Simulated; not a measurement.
# GaP (F-43m) under uniaxial strain along [001], part 2 of 3

Aim: how do the optical modes of GaP (F-43m) shift and split under this strain?

DFT LDA, scalar-relativistic, plane waves, PAW; PAW set soft_1.

So far, gap on the k-mesh (eV): step 2 (bringing the structure to rest) 1.43; step 3 (tight relaxation) 1.39.

## (4) Modes at rest

The modes at rest are the reference of the series, and the response to a field gives the dielectric tensor and the Born charges.

Contents of input.yaml:

```yaml
crystal:
  lattice:
    - [0.0, 2.6957056917, 2.6957056917]
    - [2.6957056917, 0.0, 2.6957056917]
    - [2.6957056917, 2.6957056917, 0.0]
  atoms:
    - { symbol: P, position: [0.75, 0.75, 0.75] }
    - { symbol: Ga, position: [0.0, 0.0, 0.0] }
kpoints:
  mp_grid: { grid: [12, 12, 12] }
hamiltonian:
  xc: lda
  pseudopotentials: { kind: paw, paw: { folder: soft_1 }, xc_functional: pbe }
scf:
  occupations: { method: fixed }
output:
  eigenvalues: true
phonons:
  method: dfpt
  dielectric: true
  rigid_motions: translations
```

On the command line:

```sh
> dft run input.yaml --threads 4 --pin off --max-ram 10240MiB --backend cpu --events-out ev --progress --plain --runs-dir out
```

Numbers of over 12 decimals in the logs are rounded to 6 here.

The program printed:

```text
[...]
Crystal: 2 atoms, lattice volume = 39.178 Å³
Basis set: ecut = 420 eV, 749 PW (Γ), exchange–correlation on 54×54×54 points (8 copies of the dense FFT grid, shifted against one another)
Bands: 13, of which v1, the nominal top of the filled ones, is band 9 counted from 1 (8 counted from 0)
Symmetry: 24 space group operations
k-points: 280 of 1728 (irreducible under 4 space group operations, time reversal used)
[...]
SCF iter   1: F=—  HF=-4433.967841 eV  |F-HF|=—  |Δ(HF+E_count)|=         —  Δρ=4.49e-2  dr2=6.65e-1  ethr=3.10e-3  ⟨swp⟩=5.0  Hψ=19667  notcnv=0  defer=522
[...]
SCF iter   8: F=-4433.772763 eV  HF=-4433.772763 eV  |F-HF|=1.46e-11  |Δ(HF+E_count)|=  4.31e-10  Δρ=2.46e-7  dr2=1.08e-11  ethr=1.00e-12  ⟨swp⟩=8.1  Hψ=28397  notcnv=0
SCF 1 converged in 8 iterations: F = -4433.772763 eV  dr2 = 1.08e-11
[...]
NSCF: frozen V_eff on 1 k-points
DFPT response loops at Γ: preconditioner auto → none (the input reference at scf.mixing.eps_inf says where Resta's filter doesn't serve); β = 0.50; Broyden in place of MSR1
── the response to a field inside a basis, on 12×12×12 k-points: an SCF that follows is theirs, and a resumed run solves both again ──
Bands: 10, of which v1, the nominal top of the filled ones, is band 9 counted from 1 (8 counted from 0)
k-points: 182 of 1728 (irreducible under 6 space group operations, time reversal used)
[...]
Eigensolver: Dense (182 Hₖ)
SCF iter   1: F=—  HF=-4433.772025 eV  |F-HF|=—  |Δ(HF+E_count)|=         —  Δρ=1.31e-4  dr2=2.47e-6  ethr=1.00e-1
[...]
SCF iter   4: F=-4433.772024 eV  HF=-4433.772024 eV  |F-HF|=2.35e-9  |Δ(HF+E_count)|=   2.91e-7  Δρ=3.20e-6  dr2=3.01e-9  ethr=1.26e-9
SCF 1 converged in 4 iterations: F = -4433.772024 eV  dr2 = 3.01e-9
[...]
WARN: field response: ε∞ stands inside a basis, on 12×12×12 points; the force constants stand on the 12×12×12 k-mesh, whose period is 13.02 times the interband length at k = (0.0000, 0.0000, 0.0000), direct gap 1.881 eV, under 14: take them and everything formed from them as unconverged, and compare with a denser kpoints.mp_grid
SCF converged after 8 iterations
Free energy (F): -4433.772763 eV
[...]
Internal energy: -4433.772763 eV  (E = F + TS)
E sigma→0 (E₀):  -4433.772763 eV
Fermi energy:    7.244812 eV
[...]
--- Band table (eV; the first three rows and the last of 280) ---
  k-point 0: bands = [... 5 lower, -5.5231, 7.2448, 7.2448, 7.2448, 9.1254, 11.0239, 11.0239, 11.0239]
  k-point 1: bands = [... 5 lower, -5.4285, 6.3154, 7.1261, 7.1261, 9.6037, 11.2029, 11.2029, 11.2439]
  k-point 2: bands = [... 5 lower, -5.1513, 4.7783, 6.8485, 6.8485, 9.6353, 11.5983, 11.5983, 12.2492]
  k-point 279: bands = [... 5 lower, -2.2624, 0.4614, 3.4679, 3.6110, 11.8446, 12.1506, 13.2433, 13.3031]
--- Phonons (Γ-DFPT): 2 representative perturbations + reference, on 280 of 1728 k-points (Σ response iterations 6) ---
  k mesh reduced under 4 symmetry operations, with k and −k counted as one. Each operation leaves every solved perturbation unchanged. A smaller set is not considered because the run solves the response to a homogeneous field
  ASR residual: 1.013e-4 → 0.000e0 eV/Å²; symmetrization residual: 1.737e-6 eV/Å²
  ASR residual per site (eV/Å²): 1.01e-4 9.74e-5
  Γ frequencies (cm⁻¹): 0.00 0.00 0.00 364.97 364.97 364.97
  ε∞ (high-frequency dielectric tensor):
       10.636116     0.000000    -0.000000
        0.000000    10.636116     0.000000
       -0.000000     0.000000    10.636116
  ε⁰ (static dielectric tensor: ions relaxed, cell fixed):
       12.477553     0.000000    -0.000000
        0.000000    12.477553     0.000000
       -0.000000     0.000000    12.477553
  ε⁰ − ε∞ (ionic part):
        1.841436    -0.000000     0.000000
       -0.000000     1.841436     0.000000
        0.000000     0.000000     1.841436
  softest optical mode at Γ: 364.97 cm⁻¹; the repairs (sum rule, projections) moved no ω² at Γ by more than (0.99 cm⁻¹)²
  Born effective charges Z* (e; rows j = field, columns β = displacement):
    site 0:
        -2.04659    0.00000    0.00000
        -0.00000   -2.04659   -0.00000
        -0.00000   -0.00000   -2.04659
    site 1:
         2.04659   -0.00000   -0.00000
         0.00000    2.04659    0.00000
         0.00000    0.00000    2.04659
  Z* charge neutrality: 7.976e-5 e pre-enforcement
  solved inside a basis spanned on kpoints, on 12×12×12 k-points, its susceptibility summed on 16×16×16: ε∞ is read to err by 3.0e-2, Z* by 1.4e-2 e (field_mesh: kpoints solves on kpoints); Z* is corrected for what the basis lacks
  optical modes at Γ without the LO–TO term, one row a degenerate level:
      ω (cm⁻¹)  modes    IR ((D/Å)²/amu)
        364.97      3            13.5173
  optical modes at Γ + LO–TO along q̂ = [1.0000, 0.0000, 0.0000]:
      ω (cm⁻¹)  modes    IR ((D/Å)²/amu)
        364.97      2             9.0115
        395.31      1             4.5058
  optical modes at Γ + LO–TO along q̂ = [0.0000, 1.0000, 0.0000]:
      ω (cm⁻¹)  modes    IR ((D/Å)²/amu)
        364.97      2             9.0115
        395.31      1             4.5058
  optical modes at Γ + LO–TO along q̂ = [0.0000, 0.0000, 1.0000]:
      ω (cm⁻¹)  modes    IR ((D/Å)²/amu)
        364.97      2             9.0115
        395.31      1             4.5058
```

The job ended after 33 s (4 threads of Arm Neoverse V1, shared host; peak memory 0.78 GiB; 2.1 min of CPU time).

This step gave:

```
sum-rule residual before enforcement                    : 1.01e-4 eV/Å²
miss of the charge sum rule                             : 7.98e-5 e
estimated error of the dielectric tensor                : 0.03008
estimated error of the Born charges                     : 0.01355 e
point group                                             : -43m
highest optical mode at the zone centre (no LO-TO term) : 365.0 cm⁻¹
lowest optical zone-centre mode                         : 365.0 cm⁻¹
mean high-frequency dielectric constant                 : 10.64
largest Born charge (third of the trace)                : -2.047 e
mean static dielectric constant                         : 12.48
top of the zone-centre spectrum with the field          : 395.3 cm⁻¹
```

Without the LO-TO term. Patterns of degenerate modes are one choice out of their space. The modes at Γ (shares of kinetic energy by element, %):

| mode | frequency (cm⁻¹) | symmetry | P % | Ga % |
| --- | --- | --- | --- | --- |
| 1 | 0.0 | acoustic | 31 | 69 |
| 2 | 0.0 | acoustic | 31 | 69 |
| 3 | 0.0 | acoustic | 31 | 69 |
| 4 | 365.0 | T2 | 69 | 31 |
| 5 | 365.0 | T2 | 69 | 31 |
| 6 | 365.0 | T2 | 69 | 31 |

Displacements in mode 4 (365.0 cm⁻¹), the largest set to 1:
```
P1   0.00  1.00  0.00
Ga2  0.00 -0.44  0.00
```

Optical modes at the zone centre, without and with the macroscopic field of the longitudinal modes; each column is sorted by frequency, so a row need not hold one and the same mode. Modes with and without the field, by row:

| rank among optical modes | no field (cm⁻¹) | q along (1, 0, 0) (cm⁻¹) |
| --- | --- | --- |
| 1 | 365 | 365 |
| 2 | 365 | 365 |
| 3 | 365 | 395.3 |

Born charge (rows field, columns displacement) (e), principal values of the symmetric part by kind of site:

| atom | atoms with these values | low | middle | high | mean |
| --- | --- | --- | --- | --- | --- |
| P1 | 1 | -2.05 | -2.05 | -2.05 | -2.05 |
| Ga2 | 1 | 2.05 | 2.05 | 2.05 | 2.05 |

In full for P1:

```
-2.05  0.00  0.00
 0.00 -2.05  0.00
 0.00  0.00 -2.05
```

High-frequency dielectric tensor:

```
10.64  0.00  0.00
 0.00 10.64  0.00
 0.00  0.00 10.64
```

Static dielectric tensor (ions relaxed, fixed cell):

```
12.48  0.00  0.00
 0.00 12.48  0.00
 0.00  0.00 12.48
```

Transverse modes. Lines of the infrared spectrum (strongest = 100):

| position (cm⁻¹) | label | relative intensity |
| --- | --- | --- |
| 365 | T2 | 100 |

Before it was imposed, the acoustic sum rule was missed by 1.0e-4 eV/Å² and the charge sum rule by 8.0e-5 e. Small misses are needed for a sound result but don't prove that mesh and cutoff are converged. The lowest optical mode is real, 365 cm⁻¹.

The log warns of the k mesh: “the force constants stand on the 12×12×12 k-mesh, whose period is 13.02 times the interband length at k = (0.0000, 0.0000, 0.0000), direct gap 1.881 eV, under 14: take them and everything formed from them as unconverged”. So the frequencies of this run count as unconverged too.

## (5) A member of the series: uniaxial strain of +4 % along [001]

The cell takes a uniaxial strain of +4 % along [001]. The strained length and the angles are held, while the rest of the cell and the atoms relax.

input.yaml, the sections that differ from step 4:

```yaml
crystal:
  lattice:
    - [0.0, 2.6719932457, 2.8035339193]
    - [2.6719932457, 0.0, 2.8035339193]
    - [2.6719932457, 2.6719932457, 0.0]
  atoms:
    - { symbol: P, position: [0.75, 0.75, 0.75] }
    - { symbol: Ga, position: [0.0, 0.0, 0.0] }
  conventional_axes: [[-1, 1, 1], [1, -1, 1], [1, 1, -1]]
scf:
  occupations: { method: gaussian, width: 0.02 }
output:
  forces: true
  stress: true
  eigenvalues: true
relax:
  adjacent_minimum: "off"
  f_tol: 0.001
  max_steps: 60
  cell: { stress_tol: 0.01, fix: [c, angles] }
# kpoints, hamiltonian: as in step 4
# phonons: removed
```

The program printed:

```text
[...]
Crystal: 2 atoms, lattice volume = 40.032 Å³
Basis set: ecut = 420 eV, 781 PW (Γ)
Bands: 13, of which v1, the nominal top of the filled ones, is band 9 counted from 1 (8 counted from 0)
Symmetry: 8 space group operations
[...]
k-points: 163 of 1728 (time reversal used)
[...]
k-point 162: bands = [... 5 lower, -2.6830, -0.1092, 4.5193, 4.5193, 8.7546, 9.0335, 17.6093, 17.6093]
--- Relaxed structure (3 steps of the walk, 3 accepted, 1 SCFs on fresh bases) ---
[...]
cell:  # Å, volume = 39.8133 Å³
    - [0, 2.664686, 2.8035339193]
    - [2.664686, 0, 2.8035339193]
    - [2.664686, 2.664686, 0]
  atoms:
    - { symbol: P, position: [0.750000, 0.750000, 0.750000] }
    - { symbol: Ga, position: [0, 0, 0] }
[key lines of the parts left out:]
SCF converged after 7 iterations
Free energy (F): -4433.752240 eV
Fermi energy:    7.725885 eV
P = ⅓ Tr σ = -1.4437 GPa (-14.437 kbar)
```

The job ended after 10 s (4 threads; peak memory 0.42 GiB; 39 s of CPU time).

Step by step:

| step | energy less that of the first step (eV) | largest force component (eV/Å) | pressure (GPa) | volume (Å³) |
| --- | --- | --- | --- | --- |
| 1 | 0.0000 | 0.0000 | -1.89 | 40.03 |
| 2 | -0.0004 | 0.0000 | -1.56 | 39.87 |
| 3 | -0.0004 | 0.0000 | -1.44 | 39.81 |
| 4* | -0.0004 | 0.0000 | -1.44 | 39.81 |

Relaxation steps marked * repeat the geometry before them on a plane-wave basis chosen anew for their cell, so energy and pressure can jump there.

Forces are held to the 8 operations that the run works with; a distortion that breaks them can't arise in this run.

| conventional cell, symmetrised | before | after | change |
| --- | --- | --- | --- |
| a (Å) | 3.779 | 3.768 | -0.3 % |
| b (Å) | 3.779 | 3.768 | -0.3 % |
| c (Å) | 5.607 | 5.607 | -0.0 % |
| volume (Å³/atom) | 20.02 | 19.91 | -0.5 % |

Final coordinates:

```
P Ga
1.0
     0.00000    2.66469    2.80353
     2.66469    0.00000    2.80353
     2.66469    2.66469    0.00000
P Ga
1 1
Direct
  0.75000 0.75000 0.75000
  0.00000 0.00000 0.00000
```

This step gave:

```
pressure          : -1.444 GPa
gap on the k-mesh : 1.167 eV
volume per atom   : 19.91 Å³
```

The forces vanish by symmetry.

## (6) Zone-centre modes of the member: uniaxial strain of +4 % along [001]

The zone-centre modes follow for uniaxial strain of +4 % along [001], with the response to a field.

input.yaml, the sections that differ from step 5:

```yaml
crystal:
  lattice:
    - [0.0, 2.6646857286, 2.8035339193]
    - [2.6646857286, 0.0, 2.8035339193]
    - [2.6646857286, 2.6646857286, 0.0]
  atoms:
    - { symbol: P, position: [0.75, 0.75, 0.75] }
    - { symbol: Ga, position: [0.0, 0.0, 0.0] }
scf:
  occupations: { method: fixed }
output:
  eigenvalues: true
phonons:
  method: dfpt
  dielectric: true
  rigid_motions: translations
# kpoints, hamiltonian: as in step 5
# relax: removed
```

The program printed:

```text
[...]
Crystal: 2 atoms, lattice volume = 39.813 Å³
Basis set: ecut = 420 eV, 781 PW (Γ), exchange–correlation on 54×54×54 points (8 copies of the dense FFT grid, shifted against one another)
Bands: 13, of which v1, the nominal top of the filled ones, is band 9 counted from 1 (8 counted from 0)
Symmetry: 8 space group operations
k-points: 868 of 1728 (irreducible under 1 space group operation, time reversal used)
[...]
SCF iter   1: F=—  HF=-4433.941755 eV  |F-HF|=—  |Δ(HF+E_count)|=         —  Δρ=4.42e-2  dr2=6.50e-1  ethr=3.10e-3  ⟨swp⟩=5.0  Hψ=60829  notcnv=0  defer=1714
[...]
SCF iter   8: F=-4433.752240 eV  HF=-4433.752240 eV  |F-HF|=1.46e-11  |Δ(HF+E_count)|=  4.85e-10  Δρ=2.43e-7  dr2=1.01e-11  ethr=1.00e-12  ⟨swp⟩=8.0  Hψ=88363  notcnv=0
SCF 1 converged in 8 iterations: F = -4433.752240 eV  dr2 = 1.01e-11
[...]
Bands: 10, of which v1, the nominal top of the filled ones, is band 9 counted from 1 (8 counted from 0)
k-points: 468 of 1728 (irreducible under 2 space group operations, time reversal used)
[...]
Eigensolver: Dense (468 Hₖ)
SCF iter   1: F=—  HF=-4433.751787 eV  |F-HF|=—  |Δ(HF+E_count)|=         —  Δρ=1.27e-4  dr2=2.39e-6  ethr=1.00e-1
[...]
SCF iter   4: F=-4433.751786 eV  HF=-4433.751786 eV  |F-HF|=2.78e-9  |Δ(HF+E_count)|=   2.78e-7  Δρ=3.26e-6  dr2=3.39e-9  ethr=1.18e-9
SCF 1 converged in 4 iterations: F = -4433.751786 eV  dr2 = 3.39e-9
[...]
SCF converged after 8 iterations
Free energy (F): -4433.752240 eV
[...]
Internal energy: -4433.752240 eV  (E = F + TS)
E sigma→0 (E₀):  -4433.752240 eV
Fermi energy:    7.142624 eV
[...]
--- Band table (eV; the first three rows and the last of 868) ---
  k-point 0: bands = [... 5 lower, -5.6005, 6.8261, 7.1426, 7.1426, 8.7624, 10.8019, 10.8019, 10.9144]
  k-point 1: bands = [... 5 lower, -5.5079, 6.0815, 6.8267, 7.0380, 9.2714, 10.9230, 10.9797, 11.1553]
  k-point 2: bands = [... 5 lower, -5.2364, 4.5811, 6.5158, 6.7932, 9.3406, 11.3559, 11.3923, 12.0246]
  k-point 867: bands = [... 5 lower, -3.4623, 0.2354, 5.6656, 6.1083, 8.5307, 11.5384, 11.8650, 15.1446]
[...]
k mesh reduced under 1 symmetry operation, with k and −k counted as one. Each operation leaves every solved perturbation unchanged. A smaller set is not considered because the run solves the response to a homogeneous field
  ASR residual: 1.146e-4 → 0.000e0 eV/Å²; symmetrization residual: 3.358e-6 eV/Å²
  ASR residual per site (eV/Å²): 7.56e-5 1.15e-4
  Γ frequencies (cm⁻¹): 0.00 0.00 0.00 355.89 355.89 357.90
  ε∞ (high-frequency dielectric tensor):
       10.690501     0.000000     0.000000
        0.000000    10.690501     0.000000
        0.000000     0.000000    11.209195
  ε⁰ (static dielectric tensor: ions relaxed, cell fixed):
       12.524956     0.000000    -0.000000
        0.000000    12.524956     0.000000
       -0.000000     0.000000    13.450842
  ε⁰ − ε∞ (ionic part):
        1.834455     0.000000    -0.000000
        0.000000     1.834455     0.000000
       -0.000000     0.000000     2.241646
[...]
Born effective charges Z* (e; rows j = field, columns β = displacement):
    site 0:
        -2.00792   -0.00000    0.00000
        -0.00000   -2.00792   -0.00000
         0.00000   -0.00000   -2.23217
    site 1:
         2.00792    0.00000    0.00000
         0.00000    2.00792    0.00000
        -0.00000    0.00000    2.23217
  Z* charge neutrality: 9.318e-4 e pre-enforcement
[...]
optical modes at Γ without the LO–TO term, one row a degenerate level:
      ω (cm⁻¹)  modes    IR ((D/Å)²/amu)
        355.89      2             8.6743
        357.90      1             5.3600
  optical modes at Γ + LO–TO along q̂ = [1.0000, 0.0000, 0.0000]:
      ω (cm⁻¹)  modes    IR ((D/Å)²/amu)
        355.89      1             4.3371
        357.90      1             5.3600
        385.21      1             4.3371
  optical modes at Γ + LO–TO along q̂ = [0.0000, 1.0000, 0.0000]:
      ω (cm⁻¹)  modes    IR ((D/Å)²/amu)
        355.89      1             4.3371
        357.90      1             5.3600
        385.21      1             4.3371
  optical modes at Γ + LO–TO along q̂ = [0.0000, 0.0000, 1.0000]:
      ω (cm⁻¹)  modes    IR ((D/Å)²/amu)
        355.89      2             8.6743
        392.06      1             5.3600
```

It took 1.9 min on 4 threads; peak memory 1.8 GiB; 7.4 min of CPU time.

Numbers from this step:

- sum-rule residual before enforcement: 1.15e-4 eV/Å²
- miss of the charge sum rule: 9.32e-4 e
- estimated error of the dielectric tensor: 0.03407
- estimated error of the Born charges: 0.01454 e
- point group: -42m
- highest optical mode at the zone centre (no LO-TO term): 357.9 cm⁻¹
- lowest optical zone-centre mode: 355.9 cm⁻¹
- mean high-frequency dielectric constant: 10.86
- largest Born charge (third of the trace): -2.083 e
- mean static dielectric constant: 12.83
- top of the zone-centre spectrum with the field: 392.1 cm⁻¹

Without the LO-TO term. Patterns of degenerate modes are one choice out of their space. The modes at Γ (shares of kinetic energy by element, %):

| mode | frequency (cm⁻¹) | symmetry | P % | Ga % |
| --- | --- | --- | --- | --- |
| 1 | 0.0 | acoustic | 31 | 69 |
| 2 | 0.0 | acoustic | 31 | 69 |
| 3 | 0.0 | acoustic | 31 | 69 |
| 4 | 355.9 | E | 69 | 31 |
| 5 | 355.9 | E | 69 | 31 |
| 6 | 357.9 | B2 | 69 | 31 |

Transverse modes. Infrared lines, with heights relative to the strongest:

| position (cm⁻¹) | label | relative intensity |
| --- | --- | --- |
| 356 | E | 100 |
| 358 | B2 | 62 |

Without the LO-TO term the lowest optical mode is real, 356 cm⁻¹, and the highest lies at 357.9 cm⁻¹.

The log warns of the k mesh: “the force constants stand on the 12×12×12 k-mesh, whose period is 12.20 times the interband length at k = (0.0000, 0.0000, 0.0000), direct gap 1.620 eV, under 14: take them and everything formed from them as unconverged”. So the frequencies of this run count as unconverged too.

## (7) Relaxation of a member: uniaxial strain of -4 % along [001]

The cell takes a uniaxial strain of -4 % along [001]. The strained length and the angles are held, while the rest of the cell and the atoms relax.

input.yaml, the sections that differ from step 6:

```yaml
crystal:
  lattice:
    - [0.0, 2.7220781877, 2.5878774641]
    - [2.7220781877, 0.0, 2.5878774641]
    - [2.7220781877, 2.7220781877, 0.0]
  atoms:
    - { symbol: P, position: [0.75, 0.75, 0.75] }
    - { symbol: Ga, position: [0.0, 0.0, 0.0] }
  conventional_axes: [[-1, 1, 1], [1, -1, 1], [1, 1, -1]]
scf:
  occupations: { method: gaussian, width: 0.02 }
output:
  forces: true
  stress: true
  eigenvalues: true
relax:
  adjacent_minimum: "off"
  f_tol: 0.001
  max_steps: 60
  cell: { stress_tol: 0.01, fix: [c, angles] }
# kpoints, hamiltonian: as in step 6
# phonons: removed
```

The program printed:

```text
[...]
Crystal: 2 atoms, lattice volume = 38.351 Å³
Basis set: ecut = 420 eV, 741 PW (Γ)
Bands: 13, of which v1, the nominal top of the filled ones, is band 9 counted from 1 (8 counted from 0)
Symmetry: 8 space group operations
[...]
k-points: 163 of 1728 (time reversal used)
[...]
k-point 162: bands = [... 5 lower, -2.0448, 0.6205, 4.3089, 4.3089, 8.5909, 8.7215, 18.1836, 18.1836]
--- Relaxed structure (3 steps of the walk, 3 accepted, 1 SCFs on fresh bases) ---
[...]
cell:  # Å, volume = 38.6152 Å³
    - [0, 2.731445, 2.5878774641]
    - [2.731445, 0, 2.5878774641]
    - [2.731445, 2.731445, 0]
  atoms:
    - { symbol: P, position: [0.75, 0.75, 0.75] }
    - { symbol: Ga, position: [0, 0, 0] }
[key lines of the parts left out:]
SCF converged after 6 iterations
Free energy (F): -4433.753282 eV
Fermi energy:    8.050904 eV
P = ⅓ Tr σ = 1.2735 GPa (12.735 kbar)
```

It took 9.7 s on 4 threads; peak memory 0.42 GiB.

Relaxation path:

| step | energy less that of the first step (eV) | largest force component (eV/Å) | pressure (GPa) | volume (Å³) |
| --- | --- | --- | --- | --- |
| 1 | 0.0000 | 0.0000 | 1.95 | 38.35 |
| 2 | -0.0005 | 0.0000 | 1.49 | 38.53 |
| 3 | -0.0006 | 0.0000 | 1.27 | 38.62 |
| 4* | -0.0006 | 0.0000 | 1.27 | 38.62 |

Relaxation steps marked * repeat the geometry before them on a plane-wave basis chosen anew for their cell, so energy and pressure can jump there.

The run keeps the 8 symmetry operations that it works with, so distortions that break them were not tested.

| conventional cell, symmetrised | before | after | change |
| --- | --- | --- | --- |
| a (Å) | 3.850 | 3.863 | +0.3 % |
| b (Å) | 3.850 | 3.863 | +0.3 % |
| c (Å) | 5.176 | 5.176 | +0.0 % |
| volume (Å³/atom) | 19.18 | 19.31 | +0.7 % |

Final coordinates:

```
P Ga
1.0
     0.00000    2.73145    2.58788
     2.73145    0.00000    2.58788
     2.73145    2.73145    0.00000
P Ga
1 1
Direct
  0.75000 0.75000 0.75000
  0.00000 0.00000 0.00000
```

This step gave:

* pressure: 1.273 GPa
* gap on the k-mesh: 0.8462 eV
* volume per atom: 19.31 Å³

The forces vanish by symmetry.

For the gap on the k-mesh, step 5 gave 1.17 eV; this run, with strain -4 %, gives 0.846 eV.

[end of part 2 of 3]

[Logs are printed without paths, hosts, clocks, repeated set-up lines and the standing remarks that a program may print on its own settings, such as how far it seeks lower states.]

[Hosts, paths, dates, database ids (printed as entryN), source tags and the programs' standing remarks are cut or masked in the printed files.]
